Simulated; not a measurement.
# LiVNiO4: paramagnetic NMR shifts

Aim: the shifts that the unpaired electrons of Ni give to the NMR lines of 7Li, 17O and 51V in LiVNiO4 at 320 K.

Calculated with an electronic-structure code; DFT, PBEsol+U, plane-wave PAW, default files (PAW set soft_2), collinear spin, scalar-relativistic.

## Step 1: The starting structure

Symmetry: Cmcm, No. 63, orthorhombic system. Conventional cell: a = 5.661 Å, b = 8.638 Å, c = 6.265 Å, α = 90.00°, β = 90.00°, γ = 90.00°. Nearest to Ni lie 6 O at 2.06 to 2.13 Å. Nearest to V lie 4 O at 1.68 to 1.76 Å. Nearest to O lie 1 V at 1.76 Å and 2 Ni at 2.13 Å and 1 Li at 2.14 Å. Nearest to O lie 1 V at 1.68 Å and 1 Li at 1.96 Å and 1 Ni at 2.06 Å. Li has 4 O at 1.96 to 2.14 Å nearest. Farther neighbours and most contacts between anions are not listed.

The cell is a computed entry of the Materials Project; it need not be the form that is stable at ambient conditions. The atoms were relaxed beforehand at this level of theory at fixed cell, with all moments parallel.

## Step 2: Saturated spin state

With all Ni moments parallel, the spin density at each nucleus is that of the fully magnetised paramagnet. A Hubbard U holds the open shell closer to the ion than the plain functional does, which changes how much spin reaches the ligands.

File input.yaml:

```yaml
crystal:
  lattice:
    - [2.8305042066, -4.3187980186, 0.0]
    - [2.8305042066, 4.3187980186, 0.0]
    - [0.0, 0.0, 6.26506]
  atoms:
    - { symbol: Ni, position: [0.0, 0.0, 0.0], spin: 2.0 }
    - { symbol: Ni, position: [0.0, 0.0, 0.5], spin: 2.0 }
    - { symbol: V, position: [0.3523268951, 0.6476731049, 0.75] }
    - { symbol: V, position: [0.6476731049, 0.3523268951, 0.25] }
    - { symbol: O, position: [0.7239196963, 0.7696090441, 0.75] }
    - { symbol: O, position: [0.7696090441, 0.7239196963, 0.25] }
    - { symbol: O, position: [0.2303909559, 0.2760803037, 0.75] }
    - { symbol: O, position: [0.2760803037, 0.2303909559, 0.25] }
    - { symbol: O, position: [0.2376969382, 0.7623030618, 0.5325718888] }
    - { symbol: O, position: [0.2376969382, 0.7623030618, 0.9674281112] }
    - { symbol: O, position: [0.7623030618, 0.2376969382, 0.4674281112] }
    - { symbol: O, position: [0.7623030618, 0.2376969382, 0.0325718888] }
    - { symbol: Li, position: [0.3354237928, 0.6645762072, 0.25] }
    - { symbol: Li, position: [0.6645762072, 0.3354237928, 0.75] }
magnetization:
  spin_polarized: true
kpoints:
  mp_grid: { grid: [5, 5, 4] }
scf:
  lower_state_search: "off"
  occupations: { method: fermi_dirac, width: 0.02 }
hamiltonian:
  xc: pbesol
  hubbard: [{ species: Ni, l: d, u_eff: 5 }]
output:
  efg:
    contact_densities: true
    quadrupole_moments_barn: { Ni: 0.162, V: -0.052, O: -0.02558, Li: -0.0401 }
  forces: false
  write_density: true
  write_potential: true
  elf: true
  volumetric_format: npy
```

Started as:

```sh
$ dft run input.yaml --threads 4 --pin off --max-ram 8192MiB --backend cpu --events-out ev --progress --plain --runs-dir out
```

Numbers of over 12 decimals in the logs are rounded to 6 here.

The log of the run:

```text
[a pick of lines, long numbers rounded; other set-up, energy and force rows are left out]
Functional definition: PBEsol
Crystal: 14 atoms, lattice volume = 153.173 Å³
Basis set: ecut = 420 eV, 3023 PW (Γ)
Symmetry: 8 space group operations
Magnetic group: BNS 63.457 (UNI 555), of the structure as read, at distance tolerance 5.4e-5 Å
k-points: 27 of 100
Functional: x = pbesol(κ = 0.804, μ = 0.123457), c = pbesol(β = 0.046)
SCF iter   1: F=—  HF=-22289.390645 eV  |F-HF|=—  |Δ(HF+E_count)|=         —  Δρ=2.54e-1 (↑7.20e-2 ↓2.54e-1)  dr2=1.20e2  dr2_m=1.36e1  M=1.057 μB ∫|m|=1.115 μB  β_m=0.30  ethr=3.10e-3  ⟨swp⟩=6.0  Hψ=13676  notcnv=0  defer=17
preconditioner: auto → Kerker (q_TF=auto, 2.605 Å⁻¹)  [metal: Δε(μ)=0.010 eV  Ē_g=10.827 eV  σ=0.020 eV  W_gap=0.12  n_scr=44 (ndim 8)  ℏωp=26.8 eV  f_vac=0.000  D(μ)=11.30/eV (n_scr^D=120)]
SCF iter   2: F=—  HF=-22274.870087 eV  |F-HF|=—  |Δ(HF+E_count)|=    1.45e1  Δρ=5.05e-2 (↑4.65e-2 ↓5.05e-2)  dr2=5.42e0  dr2_m=8.55e-1  M=4.000 μB ∫|m|=4.065 μB  β_m=0.30  ethr=3.10e-3  ⟨swp⟩=3.7  Hψ=9401  notcnv=0  defer=540
preconditioner: auto → Resta (q_TF=auto, 2.605 Å⁻¹)  ε∞=7.6  [insulator: Δε(μ)=0.452 eV  Ē_g=10.436 eV  σ=0.020 eV  W_gap=1.00  n_scr=44 (ndim 8)  ℏωp=26.8 eV  f_vac=0.000  D(μ)=0.00/eV (n_scr^D=0)  ε∞_Penn≈7.6]
SCF iter   3: F=—  HF=-22275.140182 eV  |F-HF|=—  |Δ(HF+E_count)|=   2.70e-1  Δρ=3.59e-2 (↑2.46e-2 ↓3.59e-2)  dr2=1.88e0  dr2_m=5.83e-1  M=4.000 μB ∫|m|=4.061 μB  β_m=0.30  ethr=3.10e-3  ⟨swp⟩=2.2  Hψ=7844  notcnv=0  defer=557
SCF iter   4: F=—  HF=-22275.784420 eV  |F-HF|=—  |Δ(HF+E_count)|=   6.44e-1  Δρ=2.16e-2 (↑1.00e-2 ↓2.16e-2)  dr2=4.71e-1  dr2_m=2.52e-1  M=4.000 μB ∫|m|=4.066 μB  β_m=0.30  ethr=1.62e-3  ⟨swp⟩=2.5  Hψ=7316  notcnv=0  defer=644
SCF iter   5: F=—  HF=-22276.377131 eV  |F-HF|=—  |Δ(HF+E_count)|=   5.93e-1  Δρ=1.59e-2 (↑9.07e-3 ↓1.59e-2)  dr2=3.09e-1  dr2_m=1.17e-1  M=4.000 μB ∫|m|=4.080 μB  β_m=0.61  ethr=4.06e-4  ⟨swp⟩=2.8  Hψ=5584  notcnv=0  defer=644
SCF iter   6: F=—  HF=-22277.107868 eV  |F-HF|=—  |Δ(HF+E_count)|=   7.31e-1  Δρ=1.01e-2 (↑3.86e-3 ↓1.01e-2)  dr2=1.46e-1  dr2_m=3.90e-2  M=4.000 μB ∫|m|=4.087 μB  β_m=0.80  ethr=2.66e-4  ⟨swp⟩=2.9  Hψ=5929  notcnv=0  defer=630
SCF iter   7: F=—  HF=-22277.360378 eV  |F-HF|=—  |Δ(HF+E_count)|=   2.53e-1  Δρ=6.58e-3 (↑3.06e-3 ↓6.58e-3)  dr2=1.09e-1  dr2_m=5.28e-3  M=4.000 μB ∫|m|=4.088 μB  β_m=0.76  ethr=1.26e-4  ⟨swp⟩=3.0  Hψ=7087  notcnv=0  defer=562
SCF iter   8: F=—  HF=-22277.337977 eV  |F-HF|=—  |Δ(HF+E_count)|=   2.24e-2  Δρ=1.95e-3 (↑1.78e-3 ↓1.95e-3)  dr2=2.26e-2  dr2_m=8.54e-4  M=4.000 μB ∫|m|=4.082 μB  β_m=0.63  ethr=9.37e-5  ⟨swp⟩=2.6  Hψ=5783  notcnv=0  defer=562
SCF iter   9: F=—  HF=-22277.335847 eV  |F-HF|=—  |Δ(HF+E_count)|=   2.13e-3  Δρ=1.04e-3 (↑6.02e-4 ↓1.04e-3)  dr2=3.59e-3  dr2_m=3.16e-4  M=4.000 μB ∫|m|=4.081 μB  β_m=0.69  ethr=1.95e-5  ⟨swp⟩=2.4  Hψ=5343  notcnv=0  defer=563
SCF iter  10: F=—  HF=-22277.336330 eV  |F-HF|=—  |Δ(HF+E_count)|=   4.83e-4  Δρ=4.66e-4 (↑3.40e-4 ↓4.66e-4)  dr2=6.56e-4  dr2_m=2.30e-5  M=4.000 μB ∫|m|=4.079 μB  β_m=0.69  ethr=3.09e-6  ⟨swp⟩=2.1  Hψ=5575  notcnv=0  defer=563
SCF iter  11: F=—  HF=-22277.336384 eV  |F-HF|=—  |Δ(HF+E_count)|=   5.42e-5  Δρ=4.16e-4 (↑1.06e-4 ↓4.16e-4)  dr2=3.10e-4  dr2_m=4.57e-5  M=4.000 μB ∫|m|=4.078 μB  β_m=0.66  ethr=5.65e-7  ⟨swp⟩=2.3  Hψ=5595  notcnv=0  defer=558
SCF iter  12: F=—  HF=-22277.336354 eV  |F-HF|=—  |Δ(HF+E_count)|=   3.03e-5  Δρ=1.59e-4 (↑2.87e-5 ↓1.59e-4)  dr2=3.81e-5  dr2_m=9.04e-6  M=4.000 μB ∫|m|=4.079 μB  β_m=0.83  ethr=2.67e-7  ⟨swp⟩=2.0  Hψ=5042  notcnv=0  defer=558
SCF iter  13: F=—  HF=-22277.336367 eV  |F-HF|=—  |Δ(HF+E_count)|=   1.33e-5  Δρ=5.46e-5 (↑2.08e-5 ↓5.46e-5)  dr2=2.20e-6  dr2_m=9.34e-7  M=4.000 μB ∫|m|=4.079 μB  β_m=0.92  ethr=3.28e-8  ⟨swp⟩=2.1  Hψ=5367  notcnv=0  defer=554
SCF iter  14: F=—  HF=-22277.336383 eV  |F-HF|=—  |Δ(HF+E_count)|=   1.53e-5  Δρ=3.82e-5 (↑1.34e-5 ↓3.82e-5)  dr2=9.46e-7  dr2_m=4.39e-7  M=4.000 μB ∫|m|=4.079 μB  β_m=0.96  ethr=1.90e-9  ⟨swp⟩=2.4  Hψ=6423  notcnv=0  defer=554
SCF iter  15: F=—  HF=-22277.336392 eV  |F-HF|=—  |Δ(HF+E_count)|=   9.03e-6  Δρ=2.77e-5 (↑1.04e-5 ↓2.77e-5)  dr2=8.63e-7  dr2_m=2.00e-7  M=4.000 μB ∫|m|=4.079 μB  β_m=0.98  ethr=8.15e-10  ⟨swp⟩=2.5  Hψ=6729  notcnv=0  defer=554
SCF iter  16: F=—  HF=-22277.336400 eV  |F-HF|=—  |Δ(HF+E_count)|=   8.28e-6  Δρ=3.07e-5 (↑2.19e-5 ↓3.07e-5)  dr2=2.55e-6  dr2_m=5.59e-8  M=4.000 μB ∫|m|=4.079 μB  β_m=0.77  ethr=7.44e-10  ⟨swp⟩=2.5  Hψ=6969  notcnv=0  defer=554
SCF iter  17: F=—  HF=-22277.336400 eV  |F-HF|=—  |Δ(HF+E_count)|=   3.13e-7  Δρ=9.07e-6 (↑7.38e-6 ↓9.07e-6)  dr2=3.54e-7  dr2_m=1.43e-8  M=4.000 μB ∫|m|=4.079 μB  β_m=0.75  ethr=7.44e-10  ⟨swp⟩=2.0  Hψ=6573  notcnv=0  defer=554
SCF iter  18: F=—  HF=-22277.336400 eV  |F-HF|=—  |Δ(HF+E_count)|=   9.40e-8  Δρ=1.10e-5 (↑9.77e-6 ↓1.10e-5)  dr2=6.85e-7  dr2_m=6.96e-9  M=4.000 μB ∫|m|=4.079 μB  β_m=0.58  ethr=3.05e-10  ⟨swp⟩=2.0  Hψ=5923  notcnv=0  defer=554
SCF iter  19: F=-22277.336400 eV  HF=-22277.336400 eV  |F-HF|=4.37e-8  |Δ(HF+E_count)|=   6.35e-8  Δρ=4.46e-6 (↑2.83e-6 ↓4.46e-6)  dr2=5.84e-8  dr2_m=3.85e-9  M=4.000 μB ∫|m|=4.079 μB  ethr=8.62e-11  ⟨swp⟩=7.9  Hψ=14712  notcnv=0
SCF 1 converged in 19 iterations: F = -22277.336400 eV  dr2 = 5.84e-8
SCF converged after 19 iterations
Magnetization: 4.0000 μB (60.0000 up, 56.0000 down)
Absolute magnetization: 4.0745 μB (∫|ρ↑−ρ↓|, with the PAW one-centre terms)
Per-site moments (μB) at R_I (Å): [(1.682862, 0.851089), (1.682862, 0.851089), (0.040066, 0.694660), (0.040066, 0.694660), (0.048836, 0.727917), (0.048836, 0.727917), (0.048836, 0.727917), (0.048836, 0.727917), (0.033695, 0.694660), (0.033695, 0.694660), (0.033695, 0.694660), (0.033695, 0.694660), (0.000479874, 0.809028), (0.000479874, 0.809028)]
Free energy (F): -22277.336400 eV
Fermi energy:    7.631124 eV
--- PAW observables at the nuclei: V_zz in 10²¹ V/m², potentials from the cell's mean, atoms counted from 1 ---
  atom   1  Ni V_zz =    -1.609225   η = 0.2547   by run symmetry: allowed   C_q = -6.3036 MHz
            electrostatic potential = -3564.535310 V   contact ρ = 130109.209538 e/Å³   contact ρ_s (e/Å³): all electrons -2.213939, valence +2.909667
  atom   2  Ni V_zz =    -1.609225   η = 0.2547   by run symmetry: allowed   C_q = -6.3036 MHz
            electrostatic potential = -3564.535310 V   contact ρ = 130109.209538 e/Å³   contact ρ_s (e/Å³): all electrons -2.213939, valence +2.909667
  atom   3  V  V_zz =    -1.214976   η = 0.0114   by run symmetry: allowed   C_q = +1.5277 MHz
            electrostatic potential = -2687.307030 V   contact ρ = 65856.886498 e/Å³   contact ρ_s (e/Å³): all electrons +0.188384, valence +0.283905
  atom   4  V  V_zz =    -1.214976   η = 0.0114   by run symmetry: allowed   C_q = +1.5277 MHz
            electrostatic potential = -2687.307030 V   contact ρ = 65856.886498 e/Å³   contact ρ_s (e/Å³): all electrons +0.188384, valence +0.283905
  atom   5  O  V_zz =    +2.464198   η = 0.9303   by run symmetry: allowed   C_q = -1.5242 MHz
            electrostatic potential = -621.343725 V   contact ρ = 2144.291738 e/Å³   contact ρ_s (e/Å³): all electrons +0.696208, valence +0.769707
  atom   6  O  V_zz =    +2.464198   η = 0.9303   by run symmetry: allowed   C_q = -1.5242 MHz
            electrostatic potential = -621.343725 V   contact ρ = 2144.291738 e/Å³   contact ρ_s (e/Å³): all electrons +0.696208, valence +0.769707
  atom   7  O  V_zz =    +2.464198   η = 0.9303   by run symmetry: allowed   C_q = -1.5242 MHz
            electrostatic potential = -621.343725 V   contact ρ = 2144.291738 e/Å³   contact ρ_s (e/Å³): all electrons +0.696208, valence +0.769707
  atom   8  O  V_zz =    +2.464198   η = 0.9303   by run symmetry: allowed   C_q = -1.5242 MHz
            electrostatic potential = -621.343725 V   contact ρ = 2144.291738 e/Å³   contact ρ_s (e/Å³): all electrons +0.696208, valence +0.769707
  atom   9  O  V_zz =    +2.543314   η = 0.1629   by run symmetry: allowed   C_q = -1.5731 MHz
            electrostatic potential = -621.472048 V   contact ρ = 2145.028148 e/Å³   contact ρ_s (e/Å³): all electrons +0.390171, valence +0.445467
  atom  10  O  V_zz =    +2.543314   η = 0.1629   by run symmetry: allowed   C_q = -1.5731 MHz
            electrostatic potential = -621.472048 V   contact ρ = 2145.028148 e/Å³   contact ρ_s (e/Å³): all electrons +0.390171, valence +0.445467
  atom  11  O  V_zz =    +2.543314   η = 0.1629   by run symmetry: allowed   C_q = -1.5731 MHz
            electrostatic potential = -621.472048 V   contact ρ = 2145.028148 e/Å³   contact ρ_s (e/Å³): all electrons +0.390171, valence +0.445467
  atom  12  O  V_zz =    +2.543314   η = 0.1629   by run symmetry: allowed   C_q = -1.5731 MHz
            electrostatic potential = -621.472048 V   contact ρ = 2145.028148 e/Å³   contact ρ_s (e/Å³): all electrons +0.390171, valence +0.445467
  atom  13  Li V_zz =    -0.142496   η = 0.2737   by run symmetry: allowed   C_q = +0.1382 MHz
            electrostatic potential = -169.630120 V   contact ρ = 92.951125 e/Å³   contact ρ_s (e/Å³): all electrons +0.000583, valence +0.000621
  atom  14  Li V_zz =    -0.142496   η = 0.2737   by run symmetry: allowed   C_q = +0.1382 MHz
            electrostatic potential = -169.630120 V   contact ρ = 92.951125 e/Å³   contact ρ_s (e/Å³): all electrons +0.000583, valence +0.000621
--- Band table (eV; the first three rows and the last of 54) ---
  k-point 0 ↑: bands = ["-97.0689", "-97.0686", "-57.6163", "-57.6109", "-57.5578", "-57.5571", "-57.5567", "-57.5548", "-57.3734", "-57.3732", "-36.2571", "-36.2569", "-31.5306", "-31.5262", "-31.4970", "-31.4945", "-31.3163", "-31.3159", "-11.0698", "-10.3334", "-10.2445", "-10.0619", "-10.0339", "-9.9890", "-9.9487", "-9.8018", "0.6188", "0.7657", "0.7899", "0.9715", "0.9797", "1.3910", "1.4358", "1.5420", "1.9377 [...]
  k-point 1 ↑: bands = ["-97.0688", "-97.0686", "-57.6155", "-57.6117", "-57.5577", "-57.5572", "-57.5565", "-57.5551", "-57.3734", "-57.3732", "-36.2571", "-36.2570", "-31.5299", "-31.5268", "-31.4966", "-31.4949", "-31.3162", "-31.3160", "-10.9988", "-10.5481", "-10.0954", "-10.0581", "-10.0383", "-9.9931", "-9.9356", "-9.8232", "0.6580", "0.7775", "0.7916", "0.9193", "1.1184", "1.4901", "1.5116", "1.5931", "1.8931 [...]
  k-point 2 ↑: bands = ["-97.0687", "-97.0687", "-57.6136", "-57.6136", "-57.5575", "-57.5575", "-57.5558", "-57.5558", "-57.3733", "-57.3733", "-36.2570", "-36.2570", "-31.5283", "-31.5283", "-31.4958", "-31.4958", "-31.3161", "-31.3161", "-10.8061", "-10.8061", "-10.0485", "-10.0485", "-10.0130", "-10.0130", "-9.8816", "-9.8816", "0.7339", "0.7339", "0.8274", "0.8274", "1.5153", "1.5153", "1.6275", "1.6275", "1.744 [...]
  k-point 26 ↓: bands = ["-94.9065", "-94.9065", "-57.3130", "-57.3130", "-55.4801", "-55.4801", "-55.4554", "-55.4554", "-55.4512", "-55.4512", "-36.2565", "-36.2565", "-31.4501", "-31.4501", "-31.4356", "-31.4356", "-31.2750", "-31.2750", "-10.4689", "-10.4689", "-10.1101", "-10.1101", "-9.8875", "-9.8875", "-9.8249", "-9.8249", "1.4932", "1.4932", "1.8337", "1.8337", "2.2814", "2.2814", "2.3735", "2.3735", "2.9860 [...]
Occupation matrices written to <dir>
```

It took 22 s on 4 threads of Arm Neoverse V2, shared host; peak memory 0.99 GiB.

The cell holds 4.00 μB on 2 Ni, so S = 1.00. The contact field is B = (2μ₀/3) μB ρ_s, 7.769 T for 1 e/Å³, and A_iso = γB/(2πS) sums over all ions. The valence part leaves out the polarisation of the shells that the files keep in the core (H has none; for Li and Na most or all inner electrons count as valence):

```csv
site,atom,atoms in cell,links to Ni,field (T),valence part (T),A_iso (MHz)
Li,13,2,6 Ni through links of 110 to 112° (6),0.00453,0.00482,0.0749
O(1),5,4,bonded to 2 Ni at 2.13 Å,5.41,5.98,-31.2
O(2),9,4,bonded to 1 Ni at 2.06 Å,3.03,3.46,-17.5
V,3,2,6 Ni through links of 126 to 132° (6),1.46,2.21,16.4
```

Spin density in the bc plane of the conventional cell at fractional x = 0.000, with atoms of Ni and V and O and Li within 0.2 Å of it.

Ten even steps from '0' (0.0 e/Å³) to '9' (5.1 e/Å³), each cell a mean:
```
510000000000000000000013
000000000000000000000000
000000000000000000000000
000000000000000000000000
000000000000000000000000
000000000000000000000000
000000000000000000000000
510000000000000000000003
930000000000000000000016
100000000000000000000000
000000000000000000000000
000000000000000000000000
000000000000000000000000
000000000000000000000000
000000000000000000000000
100000000000000000000000
930000000000000000000016
```
Columns run along b (8.6 Å), rows up along c (6.3 Å), edges of the conventional cell, whose origin can differ from the input's. Atoms in or near the plane, at fractional coordinates: Ni at (0.00, 0.00), Ni at (0.00, 0.50), V at (0.65, 0.75), V at (0.35, 0.25), O at (0.76, 0.53), O at (0.76, 0.97), O at (0.24, 0.47), O at (0.24, 0.03), Li at (0.66, 0.25), Li at (0.34, 0.75).

[end of part 1 of 2]

[Logs are printed without paths, hosts, clocks, repeated set-up lines and the standing remarks that a program may print on its own settings, such as how far it seeks lower states.]

[Hosts, paths, dates, database ids (printed as entryN), source tags and the programs' standing remarks are cut or masked in the printed files.]
